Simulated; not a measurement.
# Charge state 0 of Cr_B in BP (F-43m)

Wanted: the geometry of Cr_B at charge 0 in BP (F-43m), and the states that it brings. We take a cell of 64 host atoms with 1 B taken out and 1 Cr put in.

Method: plane-wave PAW DFT, HSE06; relaxation and single points of a defect supercell.

In doubt: the hybrid run may have settled on a false gap or state, so the values of those runs are not to be relied on; a hybrid run on one k-point, which bears on gaps, levels and energies.

### Step 1. The structure

The cell holds 64 atoms: 31 B, 32 P and 1 Cr. Cell: a = 9.040 Å, b = 9.040 Å, c = 9.040 Å, α = 90.0°, β = 90.0°, γ = 90.0°. It derives from BP (space group F-43m). Nearest the centre at fractional (0.500, 0.500, 0.500): Cr57 at 0.00 Å, P8 at 1.96 Å, P46 at 1.96 Å, P31 at 1.96 Å, P53 at 1.96 Å, B58 at 3.20 Å, B60 at 3.20 Å, B59 at 3.20 Å.

Screening for the image-charge correction: ε∞ = 9.30, ε0 = 9.45, computed on the host (DFPT, PBEsol, on the LDA cell), and a cell off the functional's own equilibrium shifts the ionic part.

The cell's shortest repeat is 9.0 Å.

Spin is on, and the cell's moment is fixed at 1 μB.

### Step 2. Relaxation, HSE06

Random displacements of about 0.05 Å break the site symmetry at the start, so that the relaxation can reach a distorted minimum if there is one. Forces are taken at the zone centre alone. The electron count is odd, so at least one spin is unpaired; this run locks the moment at 1 μB.

q0_M1.relax_smeared/input.yaml reads:

```yaml
crystal:
  lattice:
    - [9.0403784, 0.0, 0.0]
    - [0.0, 0.0, -9.0403784]
    - [0.0, 9.0403784, 0.0]
  atoms:
    - { symbol: B, position: [0.0, 0.0, 0.0] }
    - { symbol: B, position: [0.0, 0.25, 0.25] }
    - { symbol: B, position: [0.25, 0.0, 0.25] }
    - { symbol: B, position: [0.25, 0.25, 0.0] }
    - { symbol: P, position: [0.125, 0.125, 0.375] }
    - { symbol: P, position: [0.125, 0.375, 0.125] }
    - { symbol: P, position: [0.375, 0.125, 0.125] }
    - { symbol: P, position: [0.375, 0.375, 0.375] }
    - { symbol: B, position: [0.0, 0.0, 0.5] }
    - { symbol: B, position: [0.0, 0.25, 0.75] }
    - { symbol: B, position: [0.25, 0.0, 0.75] }
    - { symbol: B, position: [0.25, 0.25, 0.5] }
    - { symbol: P, position: [0.125, 0.125, 0.875] }
    - { symbol: P, position: [0.125, 0.375, 0.625] }
    - { symbol: P, position: [0.375, 0.125, 0.625] }
    - { symbol: P, position: [0.375, 0.375, 0.875] }
    - { symbol: B, position: [0.0, 0.5, 0.0] }
    - { symbol: B, position: [0.0, 0.75, 0.25] }
    - { symbol: B, position: [0.25, 0.5, 0.25] }
    - { symbol: B, position: [0.25, 0.75, 0.0] }
    - { symbol: P, position: [0.125, 0.625, 0.375] }
    - { symbol: P, position: [0.125, 0.875, 0.125] }
    - { symbol: P, position: [0.375, 0.625, 0.125] }
    - { symbol: P, position: [0.375, 0.875, 0.375] }
    - { symbol: B, position: [0.0, 0.5, 0.5] }
    - { symbol: B, position: [0.0, 0.75, 0.75] }
    - { symbol: B, position: [0.25, 0.5, 0.75] }
    - { symbol: B, position: [0.25, 0.75, 0.5] }
    - { symbol: P, position: [0.125, 0.625, 0.875] }
    - { symbol: P, position: [0.125, 0.875, 0.625] }
    - { symbol: P, position: [0.375, 0.625, 0.625] }
    - { symbol: P, position: [0.375, 0.875, 0.875] }
    - { symbol: B, position: [0.5, 0.0, 0.0] }
    - { symbol: B, position: [0.5, 0.25, 0.25] }
    - { symbol: B, position: [0.75, 0.0, 0.25] }
    - { symbol: B, position: [0.75, 0.25, 0.0] }
    - { symbol: P, position: [0.625, 0.125, 0.375] }
    - { symbol: P, position: [0.625, 0.375, 0.125] }
    - { symbol: P, position: [0.875, 0.125, 0.125] }
    - { symbol: P, position: [0.875, 0.375, 0.375] }
    - { symbol: B, position: [0.5, 0.0, 0.5] }
    - { symbol: B, position: [0.5, 0.25, 0.75] }
    - { symbol: B, position: [0.75, 0.0, 0.75] }
    - { symbol: B, position: [0.75, 0.25, 0.5] }
    - { symbol: P, position: [0.625, 0.125, 0.875] }
    - { symbol: P, position: [0.625, 0.375, 0.625] }
    - { symbol: P, position: [0.875, 0.125, 0.625] }
    - { symbol: P, position: [0.875, 0.375, 0.875] }
    - { symbol: B, position: [0.5, 0.5, 0.0] }
    - { symbol: B, position: [0.5, 0.75, 0.25] }
    - { symbol: B, position: [0.75, 0.5, 0.25] }
    - { symbol: B, position: [0.75, 0.75, 0.0] }
    - { symbol: P, position: [0.625, 0.625, 0.375] }
    - { symbol: P, position: [0.625, 0.875, 0.125] }
    - { symbol: P, position: [0.875, 0.625, 0.125] }
    - { symbol: P, position: [0.875, 0.875, 0.375] }
    - { symbol: Cr, position: [0.5, 0.5, 0.5], spin: 1.0 }
    - { symbol: B, position: [0.5, 0.75, 0.75] }
    - { symbol: B, position: [0.75, 0.5, 0.75] }
    - { symbol: B, position: [0.75, 0.75, 0.5] }
    - { symbol: P, position: [0.625, 0.625, 0.875] }
    - { symbol: P, position: [0.625, 0.875, 0.625] }
    - { symbol: P, position: [0.875, 0.625, 0.625] }
    - { symbol: P, position: [0.875, 0.875, 0.875] }
  host:
    repeats: [2, 2, 2]
    atoms:
      - { symbol: B, position: [0.0, 0.0, 0.0] }
      - { symbol: B, position: [0.0, 0.5, 0.5] }
      # ... 6 more atoms of the perfect host
basis:
  ecutwfc: 420
  xc_grid: 2
hamiltonian:
  xc: hse06
kpoints:
  mp_grid: { grid: [1, 1, 1] }
magnetization:
  spin_polarized: true
  initial_magnetization: 1
  spin_locking: { lock_magnetization: hard }
scf:
  occupations: { method: fermi_dirac, width: 0.01 }
  max_iter: 80
output:
  forces: true
  charged_corrections:
    epsilon: 9.3
    static_epsilon: 9.45
    defect_position: [0.5, 0.5, 0.5]
relax:
  f_tol: 0.01
  max_steps: 80
  random_displacement: { amplitude: 0.05, seed: 5431 }
checkpoint:
  write: "../q0_M1.relax_smeared.run"
  compress: false
  write_wavefunctions: true
  write_every: 100000
```

Run with:

```bash
dft run input.yaml --threads 4 --pin off --max-ram 11304MiB --backend cpu --events-out ev --progress --plain --runs-dir out
```

Numbers of over 12 decimals in the logs are rounded to 6 here.

Output:

```text
[... repeated set-up lines and file paths are left out, and long positions are rounded to six places ...]
exact exchange: scf.exx.singularity resolves to wigner_seitz, which cuts the screened interaction at the faces of the exchange supercell's Wigner-Seitz cell, so that each pair interacts once, at the shortest of its separations (the periodic images that this [...]
Engine: dft, aarch64-unknown-linux-gnu
Pseudopotentials: kind: paw
Pseudopotential: B, paw, valence charge 3, recommended cutoff 420 eV (normal), B.paw
Pseudopotential: P, paw, valence charge 5, recommended cutoff 420 eV (normal), P.paw
Pseudopotential: Cr, paw, valence charge 14, recommended cutoff 420 eV (normal), Cr.paw
Functional definition: HSE06
  parameter a = 0.25
  parameter omega = 0.11/bohr
  exchange = pbe_x - a*pbe_x_sr(omega) + a*exact_x_sr(omega)
  correlation = pbe_c
Crystal: 64 atoms, lattice volume = 738.856 Å³
Basis set: ecut = 420 eV, 14411 PW (Γ), exchange–correlation on 128×128×128 points (8 copies of the dense FFT grid, shifted against one another)
Bands: 198, of which v1, the nominal top of the filled ones, is band 134 counted from 1 (133 counted from 0)
Symmetry: 1 space group operations
k-points: 1
Non-local potential: B, projectors of the file, l = 0: 2, l = 1: 2, l = 2: 1
Non-local potential: P, projectors of the file, l = 0: 2, l = 1: 2, l = 2: 2
Non-local potential: Cr, projectors of the file, l = 0: 3, l = 1: 2, l = 2: 3, l = 3: 1
PAW form: soft (Blöchl's): semilocal exchange-correlation on the pseudo side does not see the compensation charge
PAW frozen core: B, regenerated for the run's functional, and the local potential with it (the file was generated under x = pbe(κ = 0.804, μ = 0.219515), c = pbe(β = 0.066725))
PAW frozen core: P, regenerated for the run's functional, and the local potential with it (the file was generated under x = pbe(κ = 0.804, μ = 0.219515), c = pbe(β = 0.066725))
PAW frozen core: Cr, regenerated for the run's functional, and the local potential with it (the file was generated under x = pbe(κ = 0.804, μ = 0.219515), c = pbe(β = 0.066725))
PAW one-centre angular grid: B, 110 points (default); XC on 64 Gauss nodes
PAW one-centre angular grid: P, 110 points (default); XC on 64 Gauss nodes
PAW one-centre angular grid: Cr, 590 points (default); XC on 64 Gauss nodes
Initial density: superposition of atomic densities (chi_scale 0.1, normalization cell, long waves kept (reshape's long-wave potential 0.17 eV rms))
Starting moments: Σ|m| = 1 μB on 1 of 64 sites
Initial wavefunctions: pseudopotential atomic-orbital guess
Functional: x = pbe(κ = 0.804, μ = 0.219515), c = pbe(β = 0.066725), warm-up for x = pbe(κ = 0.804, μ = 0.219515) + 0.25 (exact − pbe) at short range (hse, ω = 0.207870 Å⁻¹), c = pbe(β = 0.066725); [...]
iter 1 solved again at ethr=3.99e-2 eV; its pass at ethr=1.00e-1 eV (dr2=1.07e2 eV) is discarded
SCF iter   1: F=—  HF=-32433.265801 eV  |F-HF|=—  |Δ(HF+E_count)|=         —  Δρ=5.37e-2 (↑4.79e-2 ↓5.37e-2)  dr2=1.06e2  dr2_m=4.50e-1  M=1.000 μB ∫|m|=1.215 μB  β_m=0.30  ethr=3.99e-2  ⟨swp⟩=2.0  Hψ=2315  notcnv=0
preconditioner: auto → none  [insulator: Δε(μ)=0.099 eV  Ē_g=10.790 eV  σ=0.010 eV  W_gap=0.99  n_scr=146 (ndim 8)  ℏωp=22.0 eV  f_vac=0.000  D(μ)=1.36/eV (n_scr^D=0)]
SCF iter   2: F=—  HF=-32435.055032 eV  |F-HF|=—  |Δ(HF+E_count)|=    1.79e0  Δρ=6.64e-2 (↑6.64e-2 ↓4.95e-2)  dr2=2.33e2  dr2_m=6.38e-1  M=1.000 μB ∫|m|=1.030 μB  β_m=0.24  ethr=3.99e-2  ⟨swp⟩=6.0  Hψ=1000  notcnv=0
SCF iter   3: F=—  HF=-32416.081042 eV  |F-HF|=—  |Δ(HF+E_count)|=    1.90e1  Δρ=3.97e-2 (↑3.17e-2 ↓3.97e-2)  dr2=7.68e1  dr2_m=2.00e-1  M=1.000 μB ∫|m|=1.127 μB  β_m=0.22  ethr=3.99e-2  ⟨swp⟩=5.0  Hψ=1096  notcnv=0
SCF iter   4: F=—  HF=-32408.636914 eV  |F-HF|=—  |Δ(HF+E_count)|=    7.44e0  Δρ=1.61e-2 (↑1.39e-2 ↓1.61e-2)  dr2=1.11e1  dr2_m=1.15e-1  M=1.000 μB ∫|m|=1.162 μB  β_m=0.33  ethr=2.87e-2  ⟨swp⟩=2.5  Hψ=793  notcnv=0
SCF iter   5: F=—  HF=-32407.654876 eV  |F-HF|=—  |Δ(HF+E_count)|=   9.82e-1  Δρ=9.82e-3 (↑9.82e-3 ↓8.89e-3)  dr2=3.13e0  dr2_m=9.96e-2  M=1.000 μB ∫|m|=1.109 μB  β_m=0.27  ethr=4.17e-3  ⟨swp⟩=6.0  Hψ=1088  notcnv=0
SCF iter   6: F=—  HF=-32407.202351 eV  |F-HF|=—  |Δ(HF+E_count)|=   4.53e-1  Δρ=5.37e-3 (↑5.37e-3 ↓4.57e-3)  dr2=4.16e-1  dr2_m=7.50e-2  M=1.000 μB ∫|m|=1.099 μB  β_m=0.33  ethr=1.17e-3  ⟨swp⟩=5.5  Hψ=951  notcnv=0
SCF iter   7: F=—  HF=-32407.158545 eV  |F-HF|=—  |Δ(HF+E_count)|=   4.38e-2  Δρ=3.47e-3 (↑2.41e-3 ↓3.47e-3)  dr2=7.50e-2  dr2_m=4.47e-2  M=1.000 μB ∫|m|=1.111 μB  β_m=0.49  ethr=1.56e-4  ⟨swp⟩=8.5  Hψ=1054  notcnv=0
SCF iter   8: F=—  HF=-32407.210741 eV  |F-HF|=—  |Δ(HF+E_count)|=   5.22e-2  Δρ=2.76e-3 (↑1.48e-3 ↓2.76e-3)  dr2=1.73e-1  dr2_m=2.04e-2  M=1.000 μB ∫|m|=1.169 μB  β_m=0.41  ethr=2.81e-5  ⟨swp⟩=8.0  Hψ=1285  notcnv=0
SCF iter   9: F=—  HF=-32407.210563 eV  |F-HF|=—  |Δ(HF+E_count)|=   1.77e-4  Δρ=1.37e-3 (↑7.76e-4 ↓1.37e-3)  dr2=5.48e-2  dr2_m=2.93e-3  M=1.000 μB ∫|m|=1.221 μB  β_m=0.38  ethr=2.81e-5  ⟨swp⟩=7.0  Hψ=1226  notcnv=0
SCF iter  10: F=—  HF=-32407.202467 eV  |F-HF|=—  |Δ(HF+E_count)|=   8.10e-3  Δρ=5.89e-4 (↑5.50e-4 ↓5.89e-4)  dr2=1.22e-2  dr2_m=1.14e-3  M=1.000 μB ∫|m|=1.246 μB  β_m=0.40  ethr=2.05e-5  ⟨swp⟩=7.0  Hψ=1134  notcnv=0
SCF iter  11: F=—  HF=-32407.201843 eV  |F-HF|=—  |Δ(HF+E_count)|=   6.24e-4  Δρ=6.64e-4 (↑2.25e-4 ↓6.64e-4)  dr2=6.21e-3  dr2_m=8.50e-4  M=1.000 μB ∫|m|=1.253 μB  β_m=0.40  ethr=4.57e-6  ⟨swp⟩=7.0  Hψ=1022  notcnv=0  defer=2
SCF iter  12: F=—  HF=-32407.201922 eV  |F-HF|=—  |Δ(HF+E_count)|=   7.87e-5  Δρ=2.44e-4 (↑2.23e-4 ↓2.44e-4)  dr2=7.09e-4  dr2_m=2.72e-4  M=1.000 μB ∫|m|=1.260 μB  β_m=0.41  ethr=2.33e-6  ⟨swp⟩=5.0  Hψ=788  notcnv=0
SCF iter  13: F=—  HF=-32407.202176 eV  |F-HF|=—  |Δ(HF+E_count)|=   2.55e-4  Δρ=2.16e-4 (↑1.68e-4 ↓2.16e-4)  dr2=1.11e-3  dr2_m=1.38e-4  M=1.000 μB ∫|m|=1.266 μB  β_m=0.35  ethr=2.66e-7  ⟨swp⟩=4.0  Hψ=807  notcnv=0
SCF iter  14: F=—  HF=-32407.202160 eV  |F-HF|=—  |Δ(HF+E_count)|=   1.68e-5  Δρ=1.75e-4 (↑5.43e-5 ↓1.75e-4)  dr2=3.87e-4  dr2_m=6.67e-5  M=1.000 μB ∫|m|=1.268 μB  β_m=0.36  ethr=2.66e-7  ⟨swp⟩=3.5  Hψ=734  notcnv=0
SCF iter  15: F=—  HF=-32407.202188 eV  |F-HF|=—  |Δ(HF+E_count)|=   2.82e-5  Δρ=1.33e-4 (↑3.72e-5 ↓1.33e-4)  dr2=1.04e-4  dr2_m=4.32e-5  M=1.000 μB ∫|m|=1.269 μB  β_m=0.48  ethr=1.45e-7  ⟨swp⟩=2.5  Hψ=669  notcnv=0
SCF iter  16: F=—  HF=-32407.202239 eV  |F-HF|=—  |Δ(HF+E_count)|=   5.07e-5  Δρ=1.05e-4 (↑4.34e-5 ↓1.05e-4)  dr2=1.22e-4  dr2_m=2.72e-5  M=1.000 μB ∫|m|=1.271 μB  β_m=0.48  ethr=3.89e-8  ⟨swp⟩=4.0  Hψ=781  notcnv=0
[...]
hybrid outer 1: dexx = +1.241e-3 eV, tail = 1.94e-5 eV
SCF iter   1: F=—  HF=-32431.444662 eV  |F-HF|=—  |Δ(HF+E_count)|=         —  Δρ=2.60e-6 (↑2.50e-6 ↓2.60e-6)  dr2=3.36e-8  dr2_m=3.65e-8  M=1.000 μB ∫|m|=1.798 μB  β_m=0.30  ethr=1.79e-9  ⟨swp⟩=10.5  Hψ=1119  notcnv=0
SCF iter   2: F=—  HF=-32431.444662 eV  |F-HF|=—  |Δ(HF+E_count)|=   3.44e-8  Δρ=2.32e-6 (↑2.32e-6 ↓2.08e-6)  dr2=1.47e-8  dr2_m=2.81e-8  M=1.000 μB ∫|m|=1.798 μB  β_m=0.65  ethr=1.07e-11  ⟨swp⟩=4.0  Hψ=742  notcnv=0
SCF iter   3: F=—  HF=-32431.444662 eV  |F-HF|=—  |Δ(HF+E_count)|=   4.43e-8  Δρ=2.50e-6 (↑9.87e-7 ↓2.50e-6)  dr2=1.56e-7  dr2_m=6.77e-9  M=1.000 μB ∫|m|=1.798 μB  β_m=0.57  ethr=6.31e-12 (applied; sched 4.95e-12)  ⟨swp⟩=4.5  Hψ=859  notcnv=0  recentre
SCF iter   4: F=—  HF=-32431.444663 eV  |F-HF|=—  |Δ(HF+E_count)|=   3.06e-8  Δρ=3.25e-6 (↑3.25e-6 ↓1.71e-6)  dr2=3.32e-7  dr2_m=6.08e-9  M=1.000 μB ∫|m|=1.798 μB  β_m=0.41  ethr=6.49e-12 (applied; sched 4.95e-12)  ⟨swp⟩=5.0  Hψ=862  notcnv=0
SCF iter   5: F=-32431.444662 eV  HF=-32431.444662 eV  |F-HF|=1.30e-8  |Δ(HF+E_count)|=   3.21e-8  Δρ=1.04e-6 (↑4.75e-7 ↓1.04e-6)  dr2=1.68e-8  dr2_m=2.52e-9  M=1.000 μB ∫|m|=1.798 μB  ethr=6.12e-12 (applied; sched 4.95e-12)  ⟨swp⟩=5.0  Hψ=824  notcnv=0
SCF 22 converged in 5 iterations: F = -32431.444662 eV  dr2 = 1.68e-8
  Residual-converged pass: ⟨swp⟩=2.0  Hψ=402  notcnv=0  max |occ|·‖R‖ = 2.9e-6 eV (tolerance 3.2e-6 eV)  dr2=1.68e-8  dr2_m=2.52e-9  dr2_onsite=3.18e-9  max |Δocc| = 0.0e0
hybrid outer 2: dexx = +1.112e-7 eV, tail = 4.55e-8 eV, Δε = 3.13e-4 eV (about 7.37e-5 eV left of the loop's levels), ΔF = 7.30e-3 eV/Å (tail 4.20e-3)
SCF iter   1: F=—  HF=-32431.444662 eV  |F-HF|=—  |Δ(HF+E_count)|=         —  Δρ=1.37e-6 (↑5.37e-7 ↓1.37e-6)  dr2=3.18e-8  dr2_m=3.71e-9  M=1.000 μB ∫|m|=1.798 μB  β_m=0.30  ethr=8.53e-11  ⟨swp⟩=11.0  Hψ=1007  notcnv=0
SCF iter   2: F=—  HF=-32431.444662 eV  |F-HF|=—  |Δ(HF+E_count)|=   3.13e-9  Δρ=1.78e-6 (↑1.78e-6 ↓7.82e-7)  dr2=7.25e-8  dr2_m=3.79e-9  M=1.000 μB ∫|m|=1.798 μB  β_m=0.23  ethr=1.18e-11  ⟨swp⟩=4.0  Hψ=721  notcnv=0
SCF iter   3: F=—  HF=-32431.444662 eV  |F-HF|=—  |Δ(HF+E_count)|=   5.19e-9  Δρ=8.15e-7 (↑5.81e-7 ↓8.15e-7)  dr2=1.79e-9  dr2_m=2.91e-9  M=1.000 μB ∫|m|=1.798 μB  β_m=0.33  ethr=1.18e-11  ⟨swp⟩=4.0  Hψ=694  notcnv=0
SCF iter   4: F=—  HF=-32431.444662 eV  |F-HF|=—  |Δ(HF+E_count)|=   1.44e-9  Δρ=6.16e-7 (↑4.98e-7 ↓6.16e-7)  dr2=4.62e-10  dr2_m=2.00e-9  M=1.000 μB ∫|m|=1.798 μB  β_m=0.64  ethr=5.01e-12 (applied; sched 1.00e-12)  ⟨swp⟩=4.5  Hψ=674  notcnv=0
SCF iter   5: F=—  HF=-32431.444662 eV  |F-HF|=—  |Δ(HF+E_count)|=   4.22e-9  Δρ=2.55e-7 (↑1.98e-7 ↓2.55e-7)  dr2=1.06e-9  dr2_m=2.80e-10  M=1.000 μB ∫|m|=1.798 μB  β_m=0.69  ethr=5.18e-12 (applied; sched 1.00e-12)  ⟨swp⟩=4.0  Hψ=698  notcnv=0
SCF iter   6: F=-32431.444662 eV  HF=-32431.444662 eV  |F-HF|=9.31e-10  |Δ(HF+E_count)|=   1.23e-9  Δρ=1.42e-7 (↑1.12e-7 ↓1.42e-7)  dr2=1.10e-9  dr2_m=5.53e-11  M=1.000 μB ∫|m|=1.798 μB  ethr=5.06e-12 (applied; sched 1.00e-12)  ⟨swp⟩=4.5  Hψ=683  notcnv=0
SCF 23 converged in 6 iterations: F = -32431.444662 eV  dr2 = 1.10e-9
  Residual-converged pass: ⟨swp⟩=3.0  Hψ=676  notcnv=0  max |occ|·‖R‖ = 5.1e-7 eV (tolerance 5.2e-7 eV)  dr2=1.19e-9  dr2_m=5.66e-11  dr2_onsite=6.94e-11  max |Δocc| = 0.0e0
hybrid outer 3: dexx = +1.956e-8 eV, tail = 2.54e-9 eV, Δε = 1.61e-4 eV (about 5.96e-5 eV left of the loop's levels), ΔF = 3.85e-4 eV/Å (tail 7.74e-4)
this state was not tested for a lower state beside it, because the functional holds exact exchange (a hybrid, or Hartree-Fock), whose exchange loop this test does not read (fock_operator); [...]
relax step   6: F+E_penalty+E_count = -32431.44466248 eV  Δ(F+E_penalty+E_count) = -2.064e-4 eV  max|allowed force component| = 5.496e-3 eV/Å  Δτ_max = 0.0017 Å  (27 SCF iters, accepted)
hybrid SCF converged: 3 outer / 27 inner (+0 warm-up), last move |dexx| = 1.96e-8 eV, tail = 2.54e-9 eV
Magnetization: 1.0000 μB (134.0000 up, 133.0000 down)
Absolute magnetization: 1.8008 μB (∫|ρ↑−ρ↓|, with the PAW one-centre terms)
Spin contamination: 0.0838 ħ² per cell (⟨S²⟩ above its minimum at these occupations)
Per-site moments (μB) at R_I (Å): [(-0.000775259, 0.808312), (-0.000133161, 0.806021), (-0.00106004, 0.807026), [... 61 left out ...]
Free energy (F): -32431.444662 eV
Harris-Foulkes:  -32431.444662 eV  (|F-HF|=9.31e-10)
Internal energy: -32431.444662 eV  (E = F + TS)
E sigma→0 (E₀):  -32431.444662 eV
Fermi energy:    10.292989 (↑ 10.216171, ↓ 10.292989) eV
--- Per-component energies (eV) ---
  E_band       = 213.925813
  E_kinetic    = 4242.566192
  E_local      = -4550.641467  (includes V_loc(G=0)·N_el)
  E_nonlocal   = 1493.224756
  E_hartree    = 1643.892716
  E_xc         = -2574.977588
  E_vxc        = -2734.761720  (∫ρ·V_xc dr)
  E_exx        = -493.062540  (= α·E_x^exact, valence–valence)
  E_paw        = -21964.952955  (= ΣΔE_a)
  E_vpaw       = -538.123070  (= ΣTr[D̂ρ^β])
  E_aug_tail   = 0.000408  (compensation charges beyond the density's cutoff)
  E_ewald      = -10224.492838
  E_core_change = -3.001346  (= ΣΔE_core)
  E_smearing   = -0.000000  (= −TS)
  E_closure    = 0.000000  (closes the sum)
  Σ components = -32431.444662   (vs F -32431.444662, Δ=3.64e-12)
--- Forces (eV/Å), atoms counted from 1 ---
  atom   1  B      0.00083923    -0.00110084    -0.00004678
  atom   2  B      0.00018662    -0.00135253     0.00112102
  [... 5 atoms left out ...]
  atom   8  P     -0.00109188     0.00199695     0.00051687
  [... 3 atoms left out ...]
  atom  12  B      0.00363686     0.00385237    -0.00082473
  [... 6 atoms left out ...]
  atom  19  B      0.00009004    -0.00296657     0.00221153
  [... 7 atoms left out ...]
  atom  27  B     -0.00134843     0.00410395    -0.00345301
  [... 3 atoms left out ...]
  atom  31  P      0.00012844    -0.00460438    -0.00001447
  [... 10 atoms left out ...]
  atom  42  B     -0.00273270     0.00189191     0.00089207
  [... 1 atom left out ...]
  atom  44  B     -0.00185656    -0.00368174    -0.00279371
  [... 1 atom left out ...]
  atom  46  P      0.00045669     0.00060229     0.00001243
  [... 6 atoms left out ...]
  atom  53  P     -0.00123555     0.00200263     0.00230176
  [... 3 atoms left out ...]
  atom  57  Cr     0.00066138    -0.00129152     0.00012103
  [... 7 atoms left out ...]
  max |Σ_I F_I| component: 2.20e-5 eV/Å
--- Band table (eV) ---
  k-point 0 ↑: bands = ["-66.6914", "-37.1674", "-36.2873", "-36.2742", [... 172 left out ...] "15.4158", "15.4476", "15.4930", "15.5027"]
  k-point 0 ↓: bands = ["-65.1552", "-34.9465", "-34.9454", "-34.8564", [... 172 left out ...] "15.4419", "15.4529", "15.5580", "15.5582"]
  guard bands above this table: 18 of the run's 198 bands. The solve was not asked for them (output.publish_guard_bands: true or output.eigenvalues: true publishes all)
--- Relaxed structure (6 steps of the walk, 6 accepted, 0 SCFs on fresh bases) ---
  F+E_penalty+E_count = -32431.44466248 eV   max|allowed force component| = 5.496e-3 eV/Å
  atoms:
    - { symbol: B, position: [1.6653307891327245e-5, 0.000588, 4.20245351501996e-6] }
    - { symbol: B, position: [-0.000387, 0.250456, 0.249854] }
    [... 5 atoms left out ...]
    - { symbol: P, position: [0.361945, 0.362749, 0.362119] }
    [... 3 atoms left out ...]
    - { symbol: B, position: [0.245739, 0.247077, 0.500349] }
    [... 6 atoms left out ...]
    - { symbol: B, position: [0.245765, 0.501027, 0.246509] }
    [... 7 atoms left out ...]
    - { symbol: B, position: [0.245765, 0.500146, 0.753487] }
    [... 3 atoms left out ...]
    - { symbol: P, position: [0.361922, 0.638472, 0.637928] }
    [... 10 atoms left out ...]
    - { symbol: B, position: [0.498659, 0.247792, 0.752777] }
    [... 1 atom left out ...]
    - { symbol: B, position: [0.754309, 0.247040, 0.499644] }
    [... 1 atom left out ...]
    - { symbol: P, position: [0.638101, 0.362724, 0.637846] }
    [... 6 atoms left out ...]
    - { symbol: P, position: [0.638119, 0.638493, 0.362121] }
    [... 3 atoms left out ...]
    - { symbol: Cr, position: [0.500009, 0.500636, 0.500012] }
    [... 7 atoms left out ...]
```

Run time: 23 min. Hardware: 4 threads of Arm Neoverse V1, shared host; peak memory 2.3 GiB.

[end of part 1 of 2]

[Logs are printed without paths, hosts, clocks, repeated set-up lines and the standing remarks that a program may print on its own settings, such as how far it seeks lower states.]

[Hosts, paths, dates, database ids (printed as entryN), source tags and the programs' standing remarks are cut or masked in the printed files.]

[A defect's name tells the site on which it was built; relaxed atoms can leave that site.]

[For some hosts the program warned that the k-mesh of the response run may be too coarse for force constants and the static dielectric constant; such warnings are not shown here.]
